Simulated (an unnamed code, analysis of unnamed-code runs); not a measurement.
# N-H pair in ZnSe: local vibrational mode, PBE, part 2 of 2

Subject: N-H pair in ZnSe. Wanted: its local vibrational mode, in one set-up (PBE, 32-site cell, PBE lattice, 420 eV, k: the zone centre alone). The model is a cell of 32 host atoms with N put on another atom's site and H put in between. The frequencies come from force constants among the defect atom and its neighbours, with the masses of the isotopes named.

unnamed code; PBE, 32-site cell, PBE lattice, 420 eV, k: the zone centre alone.

So far: The structure; Relaxation, charge 0.

## (3) Local vibrational modes

A local mode lives on the defect and the atoms next to it, so only the sites listed in the input are displaced, which costs far fewer SCF runs than the whole cell would.

This step: plane-wave PAW DFT, PBE; finite-displacement force constants among the atoms nearest to a defect, the others at rest.

Input file modes/input.yaml:

```yaml
crystal:
  lattice:
    - [-5.73182924, 5.73182924, -5.73182924]
    - [5.73182924, 5.73182924, 5.73182924]
    - [5.73182924, -5.73182924, -5.73182924]
  atoms:
    - { symbol: Zn, position: [-0.001698762, -0.005086041, -0.001778499] }
    - { symbol: Zn, position: [-0.001720636, 0.248368149, 0.744712336] }
    - { symbol: Zn, position: [0.000577768, 0.503655143, 0.507930375] }
    - { symbol: Zn, position: [0.000567155, 0.758093253, 0.253472518] }
    - { symbol: Zn, position: [0.244181325, -0.007118586, 0.742703249] }
    - { symbol: Zn, position: [0.253552891, 0.250672099, 0.507920842] }
    - { symbol: Zn, position: [0.181218504, 0.431294293, 0.181097917] }
    - { symbol: Zn, position: [0.253557447, 0.758103264, 0.000488964] }
    - { symbol: Zn, position: [0.515244306, -0.026560349, 0.515198727] }
    - { symbol: Zn, position: [0.508010765, 0.250644595, 0.253473032] }
    - { symbol: Zn, position: [0.508010979, 0.503649195, 0.000488132] }
    - { symbol: Zn, position: [0.515264907, 0.765349986, 0.723281025] }
    - { symbol: Zn, position: [0.742773555, -0.007136037, 0.244092427] }
    - { symbol: Zn, position: [0.744838369, 0.248401725, -0.00176487] }
    - { symbol: Zn, position: [0.742787998, 0.494268532, 0.742692969] }
    - { symbol: Zn, position: [0.723329826, 0.765354546, 0.515183249] }
    - { symbol: Se, position: [-0.001296483, 0.000711293, 0.750542931] }
    - { symbol: Se, position: [-0.002656132, 0.247441605, 0.49537228] }
    - { symbol: Se, position: [-0.004865416, 0.501274649, 0.251099654] }
    - { symbol: Se, position: [-0.002648196, 0.7455588, -0.002730037] }
    - { symbol: Se, position: [0.259387832, -0.001850378, 0.500439808] }
    - { symbol: Se, position: [0.251179566, 0.245198778, 0.25108635] }
    - { symbol: Se, position: [0.25115825, 0.501247272, -0.005020606] }
    - { symbol: Se, position: [0.259398669, 0.75062272, 0.747972541] }
    - { symbol: Se, position: [0.500519809, -0.001870584, 0.259321353] }
    - { symbol: Se, position: [0.495478233, 0.247447582, -0.002724797] }
    - { symbol: Se, position: [0.50052954, 0.509484708, 0.747966444] }
    - { symbol: "N", position: [0.536243971, 0.786348819, 0.536187877] }
    - { symbol: Se, position: [0.750633398, 0.000724299, -0.001364626] }
    - { symbol: Se, position: [0.750627405, 0.248798384, 0.750554388] }
    - { symbol: Se, position: [0.748049886, 0.509485801, 0.500431034] }
    - { symbol: Se, position: [0.748045459, 0.75060812, 0.259316423] }
    - { symbol: H, position: [0.432765895, 0.682877623, 0.43272087] }
basis:
  ecutwfc: 420
  xc_grid: 2
hamiltonian:
  xc: pbe
kpoints:
  mp_grid: { grid: [1, 1, 1] }
scf:
  occupations: { method: fermi_dirac, width: 0.01 }
  max_iter: 80
output: {}
checkpoint:
  read: "../relax.run"
phonons:
  supercell: [1, 1, 1]
  displaced_sites: [8, 11, 15, 27, 32]
```

The run is started by

```
dft run input.yaml --threads 2 --pin off --max-ram 3768MiB --backend cpu --events-out ev --progress --plain --runs-dir out
```

Numbers of over 12 decimals in the logs are rounded to 6 here.

Log:

```text
[...]
Crystal: 33 atoms, lattice volume = 753.251 Å³
Basis set: ecut = 420 eV, 14771 PW (Γ), exchange–correlation on 144×144×144 points (8 copies of the dense FFT grid, shifted against one another)
Bands: 263, of which v1, the nominal top of the filled ones, is band 219 counted from 1 (218 counted from 0)
Symmetry: 1 space group operations
k-points: 1
[...]
Stability of the state it starts from, as read at its close in the unpolarized treatment: not read negative (Ritz values of 1 − χ₀K, real part plus size of imaginary part, from 1.1 to 1.6, by its mixing steps under no symmetry)
[...]
iter 1 solved again at ethr=3.09e-12 eV; its pass at ethr=3.10e-3 eV (dr2=1.35e-8 eV) is discarded
[...]
SCF iter   5: F=-135559.933183 eV  HF=-135559.933183 eV  |F-HF|=5.82e-11  |Δ(HF+E_count)|=  5.82e-11  Δρ=5.59e-8  dr2=3.31e-11  ethr=1.00e-12  ⟨swp⟩=4.0  Hψ=873  notcnv=0
[...]
symmetry images taken by strict's conditions (phonons.symmetry_images: auto; settled by no image being taken that strict refuses)
  force constants formed among 5 of 33 sites (Zn 8, Zn 11, Zn 15, N 27, H 32); the other 28 at rest. The modes move the named sites alone.
  the frequencies, the zero-point energy and the sums are of the block with the acoustic sum rule laid on its rows. Row sums over every site: 2.6e-4 eV/Å² at the most
  transpose residual: 7.5e-5 eV/Å²
  largest component of a force at the reference: 6.4e-3 eV/Å on a named site, 1.6e-3 eV/Å on a site at rest
  frequencies among the named sites at Γ of the cell (cm⁻¹): 97.15 97.17 103.96 127.48 127.49 130.84 132.43 132.44 189.00 375.95 482.15 482.18 832.37 832.38 3345.00
  unstable modes among the named sites: 0
  frequencies as built, with no sum rule (cm⁻¹): 97.15 97.17 103.96 127.48 127.49 130.84 132.43 132.44 189.00 375.96 482.15 482.17 832.33 832.36 3345.00
  zero-point energy: 0.464195 eV/cell   skipped modes (ω ≤ 0): 0
  not written: the harmonic force-constant file, the file of eigenvectors (these modes' are written with the force constants), the density of states and the dispersion, which are of every site
[key lines of the parts left out:]
SCF converged after 5 iterations
Free energy (F): -135559.933183 eV
Fermi energy:    6.604235 eV
```

The job ended after 8.9 min (2 threads of Arm Neoverse N1, shared host; peak memory 1 GiB; 18 min of CPU time).

Reading the cycles: dr2 is the Hartree energy of the density residual (eV), the measure of convergence; HF is the Harris–Foulkes estimate of the energy, which meets the free energy F at convergence.

The run converged, but on settings that a careful run would not use, so its numbers are not the defect's.

## (4) Outcome

This set-up is not sound: the zone centre alone in a small cell. For the record: N-H stretch, 1H: computed 3345 cm⁻¹, measured 3194 cm⁻¹; 151 cm⁻¹ (5 %) above the measurement. N-H wag, 1H: computed 832 cm⁻¹, measured 783 cm⁻¹; 49 cm⁻¹ (6 %) above the measurement.

[Logs are printed without paths, hosts, clocks, repeated set-up lines and the standing remarks that a program may print on its own settings, such as how far it seeks lower states.]

[Hosts, paths, dates, database ids (printed as entryN), source tags and the programs' standing remarks are cut or masked in the printed files.]

[For some hosts the program warned that the k-mesh of the response run may be too coarse for force constants and the static dielectric constant; such warnings are not shown here.]
